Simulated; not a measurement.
**ThTe (Pm-3m): lattice thermal conductivity**

Wanted: κ(T), lifetimes and mean free paths for ThTe.

Method: DFT PBE, scalar-relativistic, plane waves, norm-conserving pseudopotentials (unnamed code's own file for Th).

### Step 1. Set-up

It takes space group Pm-3m (No. 221, cubic). The conventional cell has a = 3.838 Å, b = 3.838 Å, c = 3.838 Å, α = 90.00°, β = 90.00°, γ = 90.00°. Nearest to Th lie 8 Te at 3.32 Å. Nearest to Te lie 8 Th at 3.32 Å. Farther neighbours and most contacts between anions are not listed.

### Step 2. A first coarse run

Before spending time, one coarse run tells the gap and the pressure of the starting cell.

input.yaml reads:

```yaml
crystal:
  lattice:
    - [3.838, 0.0, 0.0]
    - [0.0, 3.838, 0.0]
    - [0.0, 0.0, 3.838]
  atoms:
    - { symbol: Th, position: [0.5, 0.5, 0.5] }
    - { symbol: Te, position: [0.0, 0.0, 0.0] }
kpoints:
  mp_grid: { grid: [6, 6, 6] }
hamiltonian:
  xc: pbe
  pseudopotentials: { kind: nc, accuracy: standard }
scf:
  occupations: { method: gaussian, width: 0.1 }
  lower_state_search: "off"
output:
  forces: true
  stress: true
  eigenvalues: true
```

Started as:

```console
$ dft run input.yaml --threads 18 --pin off --max-ram 92160MiB --backend cuda --events-out ev --progress --plain --runs-dir out --max-vram 78GiB
```

Numbers of over 12 decimals in the logs are rounded to 6 here.

Log:

```text
Engine: dft, aarch64-unknown-linux-gnu
Pseudopotentials: kind: nc
Pseudopotential: Th, nc, valence charge 22, recommended cutoff 950 eV (normal), Th.nc.paw
Pseudopotential: Te, nc, valence charge 16, recommended cutoff 1120 eV (normal), Te.nc.paw (PseudoDojo's, or run here from an input of PseudoDojo's; its table is named by hamiltonian.pseudopotentials.accuracy)
Functional definition: PBE
  parameter kappa = 0.804
  parameter beta = 0.066725
  exchange = pbe_x(kappa = kappa, mu = beta*pi^2/3)
  correlation = pbe_c(beta = beta)
device memory: the entry about to start is reckoned to put 1.9 GiB on a device that reports 118.9 GiB free (of which the cap on the GPU budget leaves the run 78.0 GiB)
GPU FFT provider: cuFFT
GPU libraries: cuBLAS 13.8.1, cuFFT 12.4.0, cuSOLVER 12.3.2
GPU matrix products: emulated (plane waves: as basis.precision tells), large ones in fixed point in workspaces of 1.00 GiB
Crystal: 2 atoms, lattice volume = 56.535 Å³
Basis set: ecut = 1120 eV, 4801 PW (Γ), exchange–correlation on 90×90×90 points (8 copies of the dense FFT grid, shifted against one another)
Bands: 23, of which v1, the nominal top of the filled ones, is band 19 counted from 1 (18 counted from 0)
Symmetry: 48 space group operations
Space group: Pm-3m (ITA 221), of the structure as read, at distance tolerance 3.8e-5 Å
k-points: 20 of 216
Non-local potential: Th, projectors of the file, l = 0: 2, l = 1: 2, l = 2: 2, l = 3: 2
Non-local potential: Te, projectors of the file, l = 0: 3, l = 1: 2, l = 2: 2, l = 3: 2
Initial density: superposition of atomic densities (chi_scale 0.1, normalization cell, long waves kept (reshape's long-wave potential 0.00 eV rms))
Initial wavefunctions: pseudopotential atomic-orbital guess
GPU buffer pool allocated for 91125 grid points (all kernels)
GPU transforms: local potential and band sums: pruned to the plane-wave sphere, on 45×45×45
Functional: x = pbe(κ = 0.804, μ = 0.219515), c = pbe(β = 0.066725)
SCF iter   1: F=—  HF=-7575.365422 eV  |F-HF|=—  |Δ(HF+E_count)|=         —  Δρ=6.34e-2  dr2=5.40e0  ethr=3.10e-3  ⟨swp⟩=5.8  Hψ=1871  notcnv=0
preconditioner: auto → Resta (q_TF=auto, 2.554 Å⁻¹)  ε∞=4.9  [insulator: Δε(μ)=0.179 eV  Ē_g=9.961 eV  σ=0.100 eV  W_gap=0.58  n_scr=18 (ndim 8)  ℏωp=19.8 eV  f_vac=0.000  D(μ)=0.70/eV (n_scr^D=0)  ε∞_Penn≈4.9]
SCF iter   2: F=—  HF=-7573.997400 eV  |F-HF|=—  |Δ(HF+E_count)|=    1.37e0  Δρ=1.97e-2  dr2=3.80e-1  ethr=3.10e-3  ⟨swp⟩=5.0  Hψ=1276  notcnv=0
SCF iter   3: F=—  HF=-7573.870235 eV  |F-HF|=—  |Δ(HF+E_count)|=   1.27e-1  Δρ=6.85e-3  dr2=2.90e-2  ethr=9.99e-4  ⟨swp⟩=3.0  Hψ=878  notcnv=0
SCF iter   4: F=—  HF=-7573.865834 eV  |F-HF|=—  |Δ(HF+E_count)|=   4.40e-3  Δρ=1.96e-3  dr2=1.75e-3  ethr=7.63e-5  ⟨swp⟩=2.0  Hψ=788  notcnv=0
SCF iter   5: F=—  HF=-7573.866107 eV  |F-HF|=—  |Δ(HF+E_count)|=   2.73e-4  Δρ=7.35e-4  dr2=1.75e-4  ethr=4.60e-6  ⟨swp⟩=2.0  Hψ=735  notcnv=0
SCF iter   6: F=—  HF=-7573.865423 eV  |F-HF|=—  |Δ(HF+E_count)|=   6.84e-4  Δρ=2.32e-4  dr2=1.54e-5  ethr=4.61e-7  ⟨swp⟩=2.0  Hψ=745  notcnv=0
SCF iter   7: F=—  HF=-7573.866304 eV  |F-HF|=—  |Δ(HF+E_count)|=   8.81e-4  Δρ=2.21e-5  dr2=2.32e-7  ethr=4.06e-8  ⟨swp⟩=2.0  Hψ=788  notcnv=0
SCF iter   8: F=-7573.866304 eV  HF=-7573.866304 eV  |F-HF|=4.01e-9  |Δ(HF+E_count)|=   4.18e-8  Δρ=3.60e-6  dr2=6.43e-9  ethr=2.63e-10  ⟨swp⟩=10.0  Hψ=3561  notcnv=0
SCF 1 converged in 8 iterations: F = -7573.866304 eV  dr2 = 6.43e-9
SCF converged after 8 iterations
Free energy (F): -7573.866304 eV
Harris-Foulkes:  -7573.866304 eV  (|F-HF|=4.01e-9)
Internal energy: -7573.866290 eV  (E = F + TS)
E sigma→0 (E₀):  -7573.866297 eV
Entropy (-TS):   -0.000014 eV (-0.007 meV/atom)
Fermi energy:    17.558119 eV
--- Per-component energies (eV) ---
  E_band       = -791.728184
  E_kinetic    = 3231.577915
  E_local      = -4998.241719  (includes V_loc(G=0)·N_el)
  E_nonlocal   = -1196.420812
  E_hartree    = 1547.254056
  E_xc         = -1160.249965
  E_vxc        = -923.147087  (∫ρ·V_xc dr)
  E_ewald      = -4997.785764
  E_smearing   = -0.000014  (= −TS)
  E_closure    = 0.000000  (closes the sum)
  Σ components = -7573.866304   (vs F -7573.866304, Δ=0.00e0)
--- Forces (eV/Å), atoms counted from 1 ---
  atom   1  Th     0.00000000     0.00000000     0.00000000
  atom   2  Te     0.00000000     0.00000000     0.00000000
  max |Σ_I F_I| component: 8.93e-23 eV/Å
--- Stress (GPa, compression-positive) ---
        0.700699       0.000000       0.000000
        0.000000       0.700699       0.000000
        0.000000      -0.000000       0.700699
  P = ⅓ Tr σ = 0.7007 GPa (7.007 kbar)
--- Band table (eV; the first three rows and the last of 20) ---
  k-point 0: bands = [... 15 lower, 15.4851, 15.4851, 15.5510, 15.5510, 15.5510, 18.8631, 18.8631, 18.8631]
  k-point 1: bands = [... 15 lower, 13.7820, 15.3253, 15.3253, 15.6527, 16.5909, 18.6798, 18.8358, 18.8358]
  k-point 2: bands = [... 15 lower, 11.8757, 14.8779, 14.8779, 16.0943, 18.0813, 18.1833, 18.8611, 18.8611]
  k-point 19: bands = [... 15 lower, 11.7204, 11.7204, 11.7204, 18.9663, 18.9663, 18.9663, 19.5558, 19.5558]
```

Elapsed: 1.5 s, on 1 × NVIDIA GB200 with 18 threads of Arm Neoverse V2, shared host; peak memory 0.98 GiB.

This step gave:

```yaml
pressure: 0.7007 GPa
volume_per_atom: 28.27 Å³/atom
gap_on_the_k_mesh: 0 eV
```

The start is under 0.70 GPa at this level and looks like a metal on this mesh.

### Step 3. Single point at the given cell, occupations Gaussian, smearing width 0.1 eV

The cell is kept at the size of the database entry and symmetry fixes every atom, so there is nothing to relax; the run only refines mesh or occupations.

Changes to input.yaml since step 2:

```diff
@@ -9,3 +9,3 @@
 kpoints:
-  mp_grid: { grid: [6, 6, 6] }
+  mp_grid: { grid: [12, 12, 12] }
 hamiltonian:
```

The mesh is denser.

Log:

```text
[...]
GPU FFT provider: cuFFT
GPU libraries: cuBLAS 13.8.1, cuFFT 12.4.0, cuSOLVER 12.3.2
[...]
Crystal: 2 atoms, lattice volume = 56.535 Å³
Basis set: ecut = 1120 eV, 4801 PW (Γ), exchange–correlation on 90×90×90 points (8 copies of the dense FFT grid, shifted against one another)
Bands: 23, of which v1, the nominal top of the filled ones, is band 19 counted from 1 (18 counted from 0)
Symmetry: 48 space group operations
[...]
k-points: 84 of 1728
[...]
GPU buffer pool allocated for 91125 grid points (all kernels)
[...]
SCF iter   1: F=—  HF=-7575.330702 eV  |F-HF|=—  |Δ(HF+E_count)|=         —  Δρ=6.44e-2  dr2=5.52e0  ethr=3.10e-3  ⟨swp⟩=5.9  Hψ=7890  notcnv=0
[...]
SCF iter   8: F=-7573.812497 eV  HF=-7573.812497 eV  |F-HF|=5.18e-9  |Δ(HF+E_count)|=   6.88e-8  Δρ=7.21e-6  dr2=1.28e-8  ethr=2.63e-10  ⟨swp⟩=11.5  Hψ=15238  notcnv=0
SCF 1 converged in 8 iterations: F = -7573.812497 eV  dr2 = 1.28e-8
SCF converged after 8 iterations
Free energy (F): -7573.812497 eV
[...]
Internal energy: -7573.807390 eV  (E = F + TS)
E sigma→0 (E₀):  -7573.809943 eV
Entropy (-TS):   -0.005107 eV (-2.553 meV/atom)
Fermi energy:    17.565272 eV
[...]
--- Stress (GPa, compression-positive) ---
        1.163081      -0.000000       0.000000
        0.000000       1.163081       0.000000
        0.000000       0.000000       1.163081
  P = ⅓ Tr σ = 1.1631 GPa (11.631 kbar)
--- Band table (eV; the first three rows and the last of 84) ---
  k-point 0: bands = [... 15 lower, 15.4840, 15.4840, 15.5526, 15.5526, 15.5526, 18.8763, 18.8763, 18.8763]
  k-point 1: bands = [... 15 lower, 14.7783, 15.4923, 15.4923, 15.5267, 16.0097, 18.8299, 18.8658, 18.8658]
  k-point 2: bands = [... 15 lower, 13.7822, 15.3265, 15.3265, 15.6517, 16.5914, 18.6918, 18.8481, 18.8481]
  k-point 83: bands = [... 15 lower, 11.7205, 11.7205, 11.7205, 18.9783, 18.9783, 18.9783, 19.5716, 19.5716]
```

The job ended after 1.7 s (1 × NVIDIA GB200 with 18 threads; peak memory 0.98 GiB; 3.9 s of CPU time).

This step gave:

| Item | Value |
| --- | --- |
| pressure | 1.163 GPa |

The static pressure at this volume is 1.2 GPa, so this functional's own equilibrium cell is larger.

### Step 4. Single point at the given cell, occupations Methfessel-Paxton, smearing width 0.2 eV

The cell is kept at the size of the database entry and symmetry fixes every atom, so there is nothing to relax; the run only refines mesh or occupations.

Changes to input.yaml since step 3:

```diff
@@ -14,3 +14,3 @@
 scf:
-  occupations: { method: gaussian, width: 0.1 }
+  occupations: { method: methfessel_paxton, width: 0.2 }
   lower_state_search: "off"
```

Log:

```text
[...]
GPU FFT provider: cuFFT
GPU libraries: cuBLAS 13.8.1, cuFFT 12.4.0, cuSOLVER 12.3.2
[...]
Crystal: 2 atoms, lattice volume = 56.535 Å³
Basis set: ecut = 1120 eV, 4801 PW (Γ), exchange–correlation on 90×90×90 points (8 copies of the dense FFT grid, shifted against one another)
Bands: 23, of which v1, the nominal top of the filled ones, is band 19 counted from 1 (18 counted from 0)
Symmetry: 48 space group operations
[...]
k-points: 84 of 1728
[...]
GPU buffer pool allocated for 91125 grid points (all kernels)
[...]
SCF iter   1: F=—  HF=-7575.324321 eV  |F-HF|=—  |Δ(HF+E_count)|=         —  Δρ=6.41e-2  dr2=5.48e0  ethr=3.10e-3  ⟨swp⟩=5.2  Hψ=7491  notcnv=0
[...]
SCF iter   8: F=-7573.809410 eV  HF=-7573.809410 eV  |F-HF|=1.12e-9  |Δ(HF+E_count)|=   7.90e-8  S|Δr|=    0.00e0  Δρ=4.18e-6  dr2=5.92e-9  ethr=2.63e-10  ⟨swp⟩=12.6  Hψ=15589  notcnv=0
SCF 1 converged in 8 iterations: F = -7573.809410 eV  dr2 = 5.92e-9
SCF converged after 8 iterations
Stability not checked: this state was not tested for a lower state beside it, because cold or Methfessel-Paxton smearing, or corrected tetrahedra, fill the levels in a way that the test cannot read (fill_not_monotonic; see scf.lower_state_search)
Free energy (F): -7573.809410 eV
[...]
Internal energy: -7573.810852 eV  (E = F + TS)
E sigma→0 (E₀):  -7573.809771 eV
Entropy (-TS):   0.001442 eV (0.721 meV/atom)
Fermi energy:    17.569164 eV
[...]
--- Stress (GPa, compression-positive) ---
        1.138920       0.000000       0.000000
        0.000000       1.138920       0.000000
        0.000000       0.000000       1.138920
  P = ⅓ Tr σ = 1.1389 GPa (11.389 kbar)
--- Band table (eV; the first three rows and the last of 84) ---
  k-point 0: bands = [... 15 lower, 15.4840, 15.4840, 15.5526, 15.5526, 15.5526, 18.8754, 18.8754, 18.8754]
  k-point 1: bands = [... 15 lower, 14.7783, 15.4922, 15.4922, 15.5267, 16.0097, 18.8289, 18.8648, 18.8648]
  k-point 2: bands = [... 15 lower, 13.7822, 15.3265, 15.3265, 15.6517, 16.5914, 18.6909, 18.8472, 18.8472]
  k-point 83: bands = [... 15 lower, 11.7205, 11.7205, 11.7205, 18.9774, 18.9774, 18.9774, 19.5704, 19.5704]
```

The job ended after 1.4 s (1 × NVIDIA GB200 with 18 threads; peak memory 0.99 GiB).

Numbers from this step:

```
pressure : 1.139 GPa
```

The static pressure at this volume is 1.1 GPa, so this functional's own equilibrium cell is larger.

[end of part 1 of 2]

[Logs are printed without paths, hosts, clocks, repeated set-up lines and the standing remarks that a program may print on its own settings, such as how far it seeks lower states.]

[Hosts, paths, dates, database ids (printed as entryN), source tags and the programs' standing remarks are cut or masked in the printed files.]

[A step with changed settings may run another functional than the one named; its input shows which.]
